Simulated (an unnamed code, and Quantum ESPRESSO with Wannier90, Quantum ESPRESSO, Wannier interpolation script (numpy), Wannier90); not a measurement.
**CrO2: Hall conductivities by two programs**

The same cell of CrO2 goes through two programs. Which numbers are robust?

Method: PBE, plane waves, spinors with spin–orbit coupling; Wannier interpolation, in the unnamed code, and Quantum ESPRESSO with Wannier90.

### Step 1. The starting structure

It takes space group P4_2/mnm (No. 136, tetragonal). Conventional cell: a = 4.421 Å, b = 4.421 Å, c = 2.917 Å, α = 90.00°, β = 90.00°, γ = 90.00°. Nearest to Cr lie 6 O at 1.88 to 1.92 Å. Nearest to O lie 3 Cr at 1.88 to 1.92 Å. Farther neighbours and most contacts between anions are not listed.

Structure file:

```cif
data_structure
_symmetry_space_group_name_H-M 'P4_2/mnm'
_symmetry_Int_Tables_number 136
_cell_length_a 4.4210
_cell_length_b 4.4210
_cell_length_c 2.9170
_cell_angle_alpha 90.000
_cell_angle_beta 90.000
_cell_angle_gamma 90.000
_cell_volume 57.01
loop_
_atom_site_label
_atom_site_type_symbol
_atom_site_symmetry_multiplicity
_atom_site_Wyckoff_symbol
_atom_site_fract_x
_atom_site_fract_y
_atom_site_fract_z
_atom_site_occupancy
Cr1 Cr 2 a 0.00000 0.00000 0.00000 1
O1 O 4 f 0.30100 0.30100 0.00000 1
```

The cell is taken from the Crystallography Open Database. 

### Step 2. The state with spin–orbit coupling, the unnamed code

Without spin–orbit coupling the anomalous Hall conductivity of a collinear magnet vanishes, so the run uses two-component states. It also sets the energy scale for the windows of the Wannier step. With the coupling on, the direction of the moments lowers the symmetry and decides which components may be finite. A path through the zone is solved too, as a test for the model.

Starting order: parallel moments, majority spin along (1.00, 0.00, 0.00).

Contents of input.yaml:

```yaml
crystal:
  lattice:
    - [4.421, 0.0, 0.0]
    - [0.0, 4.421, 0.0]
    - [0.0, 0.0, 2.917]
  atoms:
    - { symbol: Cr, position: [0.0, 0.0, 0.0], spin: 3.0, spin_axis: [1.0, 0.0, 0.0] }
    - { symbol: Cr, position: [0.5, 0.5, 0.5], spin: 3.0, spin_axis: [1.0, 0.0, 0.0] }
    - { symbol: O, position: [0.301, 0.301, 0.0] }
    - { symbol: O, position: [0.199, 0.801, 0.5] }
    - { symbol: O, position: [0.699, 0.699, 0.0] }
    - { symbol: O, position: [0.801, 0.199, 0.5] }
kpoints:
  mp_grid: { grid: [4, 4, 6] }
  band_path:
    path:
      - [0.0, 0.0, 0.0]
      - [0.0, 0.5, 0.0]
      - [0.5, 0.5, 0.0]
      - [0.0, 0.0, 0.0]
      - [0.0, 0.0, 0.5]
      - [0.0, 0.5, 0.5]
    npoints: 15
scf:
  occupations: { method: fermi_dirac, width: 0.05 }
  n_extra_bands: 22
  max_iter: 120
  lower_state_search: "off"
hamiltonian:
  xc: pbe
  pseudopotentials: { kind: nc_fr }
magnetization:
  noncollinear: true
  spin_orbit: true
basis:
  ecutwfc: 900.0
output:
  write_bands: true
  eigenvalues: true
checkpoint:
  write: ck
```

Started as:

```
dft run input.yaml --threads 8 --pin off --max-ram 24576MiB --backend cpu --events-out ev --progress --plain --runs-dir out
```

Numbers of over 12 decimals in the logs are rounded to 6 here.

The log of the run:

```text
Warning: basis.ecutwfc = 900 eV is below the records' recommended 1278.935154 eV, and the density's cutoff is lower with it unless basis.ecutrho_ratio is high enough to keep the records' density cutoff: compare with a run at a higher cutoff
scf.n_extra_bands = 22 over 52 filled bands (N_el = 52.0): the run solves 74 bands
Engine: dft, aarch64-unknown-linux-gnu
Pseudopotentials: kind: nc_fr
[...]
k-point 0: bands = [... 48 lower, 9.6342, 9.6980, 9.7062, 9.9176, 10.2458, 11.9483, 12.0373, 12.0739, ... 18 higher]
  k-point 1: bands = [... 48 lower, 9.8382, 9.9720, 10.0070, 10.6868, 10.6871, 11.9076, 11.9405, 12.4503, ... 18 higher]
  k-point 2: bands = [... 48 lower, 9.9614, 10.2896, 10.3015, 11.3663, 11.3672, 11.5050, 12.1357, 12.7705, ... 18 higher]
  k-point 35: bands = [... 48 lower, 10.1471, 10.1471, 10.6796, 10.6796, 10.8708, 10.8708, 12.3672, 12.3672, ... 18 higher]
[key lines of the parts left out:]
SCF converged after 14 iterations
Magnetization: |M| = 3.9989 μB,  M = (+3.9989, +0.0000, -0.0000) μB
Free energy (F): -6645.540565 eV
Fermi energy:    10.866366 eV
```

Wall time 45 s (8 threads of Arm Neoverse V1, shared host); peak memory 1.9 GiB.

Numbers from this step:

| Quantity | Value |
| --- | --- |
| Fermi energy | 10.87 eV |
| magnetization | 3.999 μB |

The run ends ferromagnetic, in the typed pattern.

The cutoff lies under the one recommended for these potentials, to save time; total energies need not be converged at it.

### Step 3. The Wannier set

The dense sums are done on a tight-binding model made from this coarse mesh. The frozen window covers the Fermi energy, where the model has to be best; the outer window reaches high to give the trial orbitals states to project on.

Trial orbitals: Cr 4s, Cr 3d, O 2s and O 2p (56 spinor functions). The windows are counted from the Fermi energy of the run before: outer to 18.8 eV above it, frozen to 2.0 eV.

input.yaml, the sections that differ from step 2:

```yaml
kpoints:
  mp_grid: { grid: [4, 4, 6] }
checkpoint:
  read: ck
  post_process_only: true
output:
  wannier:
    kmesh: [3, 3, 4]
    projections:
      - { species: Cr, l: s, shell: 4 }
      - { species: Cr, l: d, shell: 3 }
      - { species: O, l: s, shell: 2 }
      - { species: O, l: p, shell: 2 }
    seedname: w
    disentanglement:
      window: [-9.08, 29.62]
      frozen_window: [-9.08, 12.87]
      conv_tol: 1.0e-07
      mix: 1.0
    minimise: true
    stability_check: false
    conv_tol: 1.0e-05
    max_iter: 1500
    write_tb: true
    ahc: { kmesh: [12, 12, 16], sigma_tolerance_s_per_cm: 25.0 }
# crystal, scf, hamiltonian, magnetization, basis: as in step 2
```

The log of the run:

```text
[...]
Crystal: 6 atoms, lattice volume = 57.013 Å³
Basis set: ecut = 900 eV, 3459 PW (Γ)
Bands: 74, of which v1, the nominal top of the filled ones, is band 52 counted from 1 (51 counted from 0)
Symmetry: 4 space group operations + 4 with time reversal
[...]
k-points: 36 of 96 (time reversal used)
Projection manifold: j_resolved (fully-relativistic pseudo-atomic orbitals)
[...]
k-point 2: bands = [... 48 lower, 9.9614, 10.2896, 10.3015, 11.3663, 11.3672, 11.5050, 12.1357, 12.7705, ... 18 higher]
  k-point 35: bands = [... 48 lower, 10.1471, 10.1471, 10.6796, 10.6796, 10.8708, 10.8708, 12.3672, 12.3672, ... 18 higher]
Wannier search: line search 1 of at most 1500: gauge-dependent spread (as the search counts it) 8.5696542 Å², largest recent change 2.8e0 Å² against conv_tol 1.0e-5 Å², 0 stops escaped
[...]
[key lines of the parts left out:]
Magnetization: |M| = 3.9989 μB,  M = (+3.9989, -0.0000, +0.0000) μB
Free energy (F): -6645.540565 eV
Fermi energy:    10.866366 eV
```

Wall time 97 s (8 threads); peak memory 2.1 GiB; 12 min of CPU time.

Numbers from this step:

* gauge-invariant spread: 29.64 Å²
* total spread: 33.69 Å²
* line searches of the spread: 672
* subspace iterations: 28

The run warns that some states missed the solver's threshold; the test on the path below shows whether that reached the model.

### Step 4. Interpolation on dense meshes

The Berry curvature peaks sharply where spin–orbit coupling splits states near the Fermi energy, so the sum is repeated on finer meshes, and a temperature smooths the occupation step.

A script picks the subspace from the projections, lowers the spread by a short descent, and takes spin and orbital operators from the orthonormalised projections. Pairs of states closer than 0.02 eV are damped in the spin and orbital sums (the key broadening serves the optics alone). Meshes are rounded to multiples of the Wannier mesh, and the results are averaged over the point group, which imposes its zeros and equalities. The tops of the windows are set anew from the energies on the Wannier mesh. Vectors are given as (σ_yz, σ_zx, σ_xy). The axis is that of the majority spin, which the programs print as a positive magnetization (up less down electrons); the magnetic moment of electrons points against their spin, so papers that count along it give the other sign.

Contents of berry.in:

```
seed = w
model = projections
fermi_energy = 10.86637
temperature = 300
threads = 8
electrons = 36
moments = 1.931 0.000 -0.000  1.931 -0.000 0.000  0.292 -0.000 0.000  0.292 0.000 -0.000  0.292 -0.000 -0.000  0.292 0.000 0.000
meshes = 24 24 32  48 48 64  75 75 100
reduce_mesh = true
outer_window = -9.08 29.24
frozen_window = -9.08 12.87
subspace_iterations = 15
spread_steps = 150
start = atomic
broadening = 0.2
plane = -0.5 -0.0 -0.5  1 0 0  0 0 1
plane_points = 61
node_window = 0.2
node_mesh = 10
tight_binding_limit = true
bands_file = bands.tsv
path = 0 0 0  0 0.5 0  0.5 0.5 0  0 0 0  0 0 0.5  0 0.5 0.5
check_window = 1.5
```

Started as:

```
python berry.py berry.in
```

The log of the run:

```text
Wannier interpolation of Berry-phase quantities

 bands 92, functions 56, k-points 36 (3 3 4), neighbours 6
 states in the outer window: 66 to 75; frozen: 40 to 44
 subspace: Omega_I = 30.1320 A^2 after 15 iterations; least singular value of the projections 2.40e-01; spread descent 150 steps; share on the trial orbitals 0.9904
 total spread 34.3160 A^2
   n      centre (A)                     spread (A^2)
   1    0.0000    0.0000    0.0000     2.1713
   2    0.0000    0.0000    0.0000     2.1713
   3    2.2105    2.2105    1.4585     2.1713
   4    2.2105    2.2105    1.4585     2.1713
   5    0.0000    0.0000    0.0000     0.5448
   6    0.0000    0.0000    0.0000     0.5448
[...]
sums are averaged over 8 operations of the point group (4 with time reversal)
 Fermi level of the model for 36 electrons at 300 K: 10.8475 eV (-19 meV from the typed one)

 bands on the path within 1.5 eV of the Fermi level: miss against the run's own, r.m.s. 3.5 meV, largest 18 meV (1300 levels)
 model ready after 39 s

 anomalous Hall conductivity at the Fermi level (S/cm)
   mesh            T = 0: yz          zx          xy    |  T: yz          zx          xy       seconds   points summed
   24   24   32         80.1         0.0         0.0  |        68.0         0.0         0.0      20.5     18432
   48   48   64         88.3         0.0         0.0  |       424.7         0.0         0.0      29.4     26244
   75   75  100         75.4         0.0         0.0  |       223.8         0.0         0.0      87.7     79092
 mesh 24 24 32: spin Hall z:xy x:yz y:zx      -6.3     -31.3      -2.6; orbital    -530.8    -446.8    -433.8; Nernst   0.047   0.000   0.000
 mesh 48 48 64: spin Hall z:xy x:yz y:zx      -6.4     -52.6      -2.5; orbital    -522.6    -447.5    -444.1; Nernst   1.901   0.000   0.000
 mesh 75 75 100: spin Hall z:xy x:yz y:zx      -6.4     -44.6      -2.5; orbital    -525.6    -446.6    -443.1; Nernst   0.645   0.000   0.000
 without the off-diagonal position elements, mesh 48 48 64, at T:       424.7         0.0         0.0
 largest part removed by the averaging on the shifted mesh 24 24 32 (noise of model and mesh): ahc 0, shc 0, ohc 3

 at the Fermi level, T = 300 K: states below 36.000, density of states 1.151 /eV a cell
 anomalous Nernst conductivity yz zx xy (A/(m K)):     0.645     0.000     0.000
 plasma energies xx yy zz (eV):    2.105    2.108    1.945
 spin moment of the model (muB):    3.950    0.000    0.000
 orbital moment about the atoms (muB):  -0.0591   0.0000   0.0000
 spin Hall conductivity ((hbar/e) S/cm); rows current, columns field
   x         0.0        0.0        0.0
             0.0        0.0      -44.6
             0.0       45.0        0.0
   y         0.0        0.0       -0.2
             0.0        0.0        0.0
            -2.5        0.0        0.0
   z         0.0       -6.4        0.0
             5.4        0.0        0.0
             0.0        0.0        0.0
 orbital (atom-centred) Hall conductivity ((hbar/e) S/cm); rows current, columns field
   x         0.0        0.0        0.0
             0.0        0.0     -446.6
             0.0      443.0        0.0
   y         0.0        0.0      443.6
             0.0        0.0        0.0
          -443.1        0.0        0.0
   z         0.0     -525.6        0.0
           527.9        0.0        0.0
             0.0        0.0        0.0
[...]
curvature map on 61 x 61 points: largest |Omega| x y z (A^2)       21.2        0.0      106.3

 touching points of neighbouring bands within 0.2 eV: 5 found (6 s; the search isn't exhaustive)
    k (fractional)              lower band  E-EF (eV)  Chern number
  -0.0004  -0.5000   0.2352       35      -0.119 line or unresolved
  -0.5000   0.0000   0.2318       35      -0.115 line or unresolved
  -0.4820   0.5000  -0.4784       37       0.033 line or unresolved
  -0.5000  -0.5000  -0.5000       35      -0.170 line or unresolved
   0.0000   0.0000  -0.5000       35       0.049 line or unresolved

 done after 213 s
```

It took 3.6 min on 8 threads; peak memory 0.61 GiB.

The model follows the run's bands within 1.5 eV of the Fermi energy to 3.5 meV r.m.s. and 18 meV at worst, inside the 50 and 400 meV that were set as limits.

On the meshes from coarse to fine the Hall conductivity along the spin axis at 300 K reads 68, 425 and 224 S/cm. The last step changes it by about 90 %, so the sum is not converged.

On the meshes from coarse to fine the spin Hall component x:yz at 300 K reads -31, -53 and -45 (hbar/e) S/cm. The last step changes it by about 18 %, so the sum is not converged.

T = 300 K, mesh [75, 75, 100]. The anomalous Hall conductivity, yz by shift of the Fermi energy, zero at the neutral filling:

```csv
shift of the Fermi energy (eV),"anomalous Hall conductivity, yz (S/cm)"
-1.50,102
-1.35,228
-1.20,101
-1.05,40.2
-0.95,186
-0.80,266
-0.65,8.2
-0.50,16.3
-0.35,44.8
-0.20,53.8
-0.05,234
0.00,224
0.05,156
0.20,123
0.35,93.6
0.50,43
0.65,72.5
0.80,69.7
0.95,-22.5
1.05,-17.8
1.20,-16.7
1.35,-95.2
1.50,-167
```

T = 300 K, mesh [75, 75, 100]. Spin Hall conductivity, x:yz against shift of the Fermi energy, zero at the neutral filling:

```csv
shift of the Fermi energy (eV),"spin Hall conductivity, x:yz ((hbar/e) S/cm)"
-1.50,-40.3
-1.35,-93.4
-1.20,-65.1
-1.05,-26.5
-0.95,-66.9
-0.80,-112
-0.65,0.4
-0.50,15.6
-0.35,-14.2
-0.20,-17
-0.05,-42.9
0.00,-44.6
0.05,-36.6
0.20,-32.2
0.35,-30.7
0.50,-19.7
0.65,-34.6
0.80,-30
0.95,-9.2
1.05,-10.2
1.20,-9.6
1.35,-33.9
1.50,-56.4
```

### Step 5. Self-consistent run, Quantum ESPRESSO

The second program starts from the same cell and the same pattern of moments (typed as fractions of the valence charge, somewhat larger).

Starting order: parallel moments, majority spin along (1.00, 0.00, 0.00).

Contents of scf.in:

```
&control
  calculation = 'scf', prefix = 'w', outdir = './tmp', pseudo_dir = './pseudo'
/
&system
  ibrav = 0, nat = 6, ntyp = 2
  ecutwfc = 71
  occupations = 'smearing', smearing = 'fd', degauss = 0.003675
  nbnd = 75
  noncolin = .true., lspinorb = .true.
  starting_magnetization(1) = 0.321, angle1(1) = 90.0000, angle2(1) = 0.0000
/
&electrons
  conv_thr = 1e-09, mixing_beta = 0.4, mixing_mode = 'plain', electron_maxstep = 100
/
CELL_PARAMETERS angstrom
 4.42100000 0.00000000 0.00000000
 0.00000000 4.42100000 0.00000000
 0.00000000 0.00000000 2.91700000
ATOMIC_SPECIES
 Cr 1.0 Cr.upf
 O 1.0 O.upf
ATOMIC_POSITIONS crystal
 Cr 0.00000000 0.00000000 0.00000000
 Cr 0.50000000 0.50000000 0.50000000
 O 0.30100000 0.30100000 0.00000000
 O 0.19900000 0.80100000 0.50000000
 O 0.69900000 0.69900000 0.00000000
 O 0.80100000 0.19900000 0.50000000
K_POINTS automatic
 4 4 6 0 0 0
```

Started as:

```
OMP_NUM_THREADS=1 mpirun -n 8 pw.x -nk 8 -in scf.in > scf.out
```

The log of the run:

```text
[excerpt: banner, timings and solver notes left out]
Program PWSCF v.7.5 starts
     bravais-lattice index     =            0
     lattice parameter (alat)  =       8.3545  a.u.
     unit-cell volume          =     384.7460 (a.u.)^3
     number of atoms/cell      =            6
     number of atomic types    =            2
     number of electrons       =        52.00
     number of Kohn-Sham states=           75
[...]
Called by *egterg:
     Called by h_psi:
     General routines
     Parallel routines
=------------------------------------------------------------------------------=
   JOB DONE.
=------------------------------------------------------------------------------=
=------------------------------------------------------------------------------=
   JOB DONE.
=------------------------------------------------------------------------------=
[key lines of the parts left out:]
total magnetization       =     4.00     0.00     0.00 Bohr mag/cell
!    total energy              =    -488.47192547 Ry
the Fermi energy is    10.8560 ev
convergence has been achieved in  14 iterations
```

Read from the output:

* Fermi energy: 10.86 eV
* magnetization: 4, 0, 0 μB
* absolute magnetization: 4.76 μB

The run ends ferromagnetic, in the typed pattern.

### Step 6. Non-self-consistent run

This interface needs every point of a uniform mesh, without symmetry, and many empty states for the outer window.

Contents of nscf.in:

```
&control
  calculation = 'nscf', prefix = 'w', outdir = './tmp', pseudo_dir = './pseudo', verbosity = 'low'
/
&system
  ibrav = 0, nat = 6, ntyp = 2
  ecutwfc = 71
  occupations = 'smearing', smearing = 'fd', degauss = 0.003675
  nbnd = 102
  noncolin = .true., lspinorb = .true.
  starting_magnetization(1) = 0.321, angle1(1) = 90.0000, angle2(1) = 0.0000
  nosym = .true., noinv = .true.
/
&electrons
  conv_thr = 1e-09, mixing_beta = 0.4, mixing_mode = 'plain', electron_maxstep = 100, diago_full_acc = .true.
/
CELL_PARAMETERS angstrom
 4.42100000 0.00000000 0.00000000
 0.00000000 4.42100000 0.00000000
 0.00000000 0.00000000 2.91700000
ATOMIC_SPECIES
 Cr 1.0 Cr.upf
 O 1.0 O.upf
ATOMIC_POSITIONS crystal
 Cr 0.00000000 0.00000000 0.00000000
 Cr 0.50000000 0.50000000 0.50000000
 O 0.30100000 0.30100000 0.00000000
 O 0.19900000 0.80100000 0.50000000
 O 0.69900000 0.69900000 0.00000000
 O 0.80100000 0.19900000 0.50000000
K_POINTS crystal
36
 0.0000000000 0.0000000000 0.0000000000 0.02777778
 0.0000000000 0.0000000000 0.2500000000 0.02777778
 0.0000000000 0.0000000000 0.5000000000 0.02777778
 ... (the rest of the uniform mesh)
```

Started as:

```
OMP_NUM_THREADS=1 mpirun -n 8 pw.x -nk 8 -in nscf.in > nscf.out
```

The log of the run:

```text
[excerpt: banner, timings and solver notes left out]
[banner, memory and clock lines left out]
     bravais-lattice index     =            0
     lattice parameter (alat)  =       8.3545  a.u.
     unit-cell volume          =     384.7460 (a.u.)^3
     number of atoms/cell      =            6
     number of atomic types    =            2
     number of electrons       =        52.00
     number of Kohn-Sham states=          102
     kinetic-energy cutoff     =      71.0000  Ry
     charge density cutoff     =     284.0000  Ry
[...]
14.7543  15.1104  15.2367  15.8357  21.6446  21.7920  22.9079  22.9891
    23.9118  24.3491  25.0333  25.4097  25.4394  25.7328  25.8717  26.0488
    27.1070  27.6700  27.8007  28.0828  28.1784  28.4954  28.9186  29.0890
    30.0234  30.4636  30.9742  31.5396  31.7515  32.4775  34.6282  34.8224
    35.1299  35.3027  35.4457  35.8122  36.8264  37.2557
     the Fermi energy is    10.8118 ev
     (compare with:    10.8560 eV, computed in scf)
     XML data file, pseudopotentials, collected wavefunctions
```

### Step 7. Overlaps, projections and spin matrices

Overlaps between neighbouring points give spreads and the position operator; the spin matrices serve the spin current.

Contents of pw2wan.in:

```
&inputpp
  outdir = './tmp', prefix = 'w', seedname = 'w'
  write_mmn = .true., write_amn = .true., write_spn = .true., spn_formatted = .true.
/
```

Started as:

```
OMP_NUM_THREADS=1 mpirun -n 8 pw2wannier90.x -in pw2wan.in > pw2wannier90.out
```

The log of the run:

```text
[excerpt: banner, timings and solver notes left out]
[banner, memory and clock lines left out]
     Reading nscf_save data
     ./tmp/w.save/
     IMPORTANT: XC functional enforced from input :
     Exchange-correlation= PBE
                           (   1   4   3   4   0   0   0)
     Any further DFT definition will be discarded
     Please, verify this is what you really want
     Check: negative core charge=   -0.000007
     Reading collected, re-writing distributed wavefunctions
      Spin CASE ( non-collinear )
  Wannier mode is: standalone
  -----------------
[...]
0.000000    0.000000    0.000000  0  1  1    1.000000
[... cut ...]
  *** Compute  A projections
  Number of local k points =       36
  AMN calculated
  ---------------
  *** Compute  M
  ---------------
  Number of local k points =       36
  MMN calculated
  ------------------
  *** Compute  Spin
  ------------------
  Number of local k points =       36
  SPIN calculated
  *** Orbital terms are not computed
  *** SHC terms are not computed
  ----------------
  *** Write bands
  ----------------
  *** Plot info is not printed
  *** Parity info is not printed
  ------------
  *** Stop pp
  ------------
     Internal routines:
     Internal routines:
```

[end of part 1 of 2]

[Logs and program files are shortened in this print: banners, set-up blocks, solver, clock and traceback lines can be left out without a mark of their own.]

[Logs are printed without paths, hosts, clocks, repeated set-up lines and the standing remarks that a program may print on its own settings, such as how far it seeks lower states.]

[Hosts, paths, dates, database ids (printed as entryN), source tags and the programs' standing remarks are cut or masked in the printed files.]

[Where a cell is said to come from a database of computed structures, the database is the Materials Project.]

[Lattice constants of own cells that a recipe calls measured were typed without a cited source.]
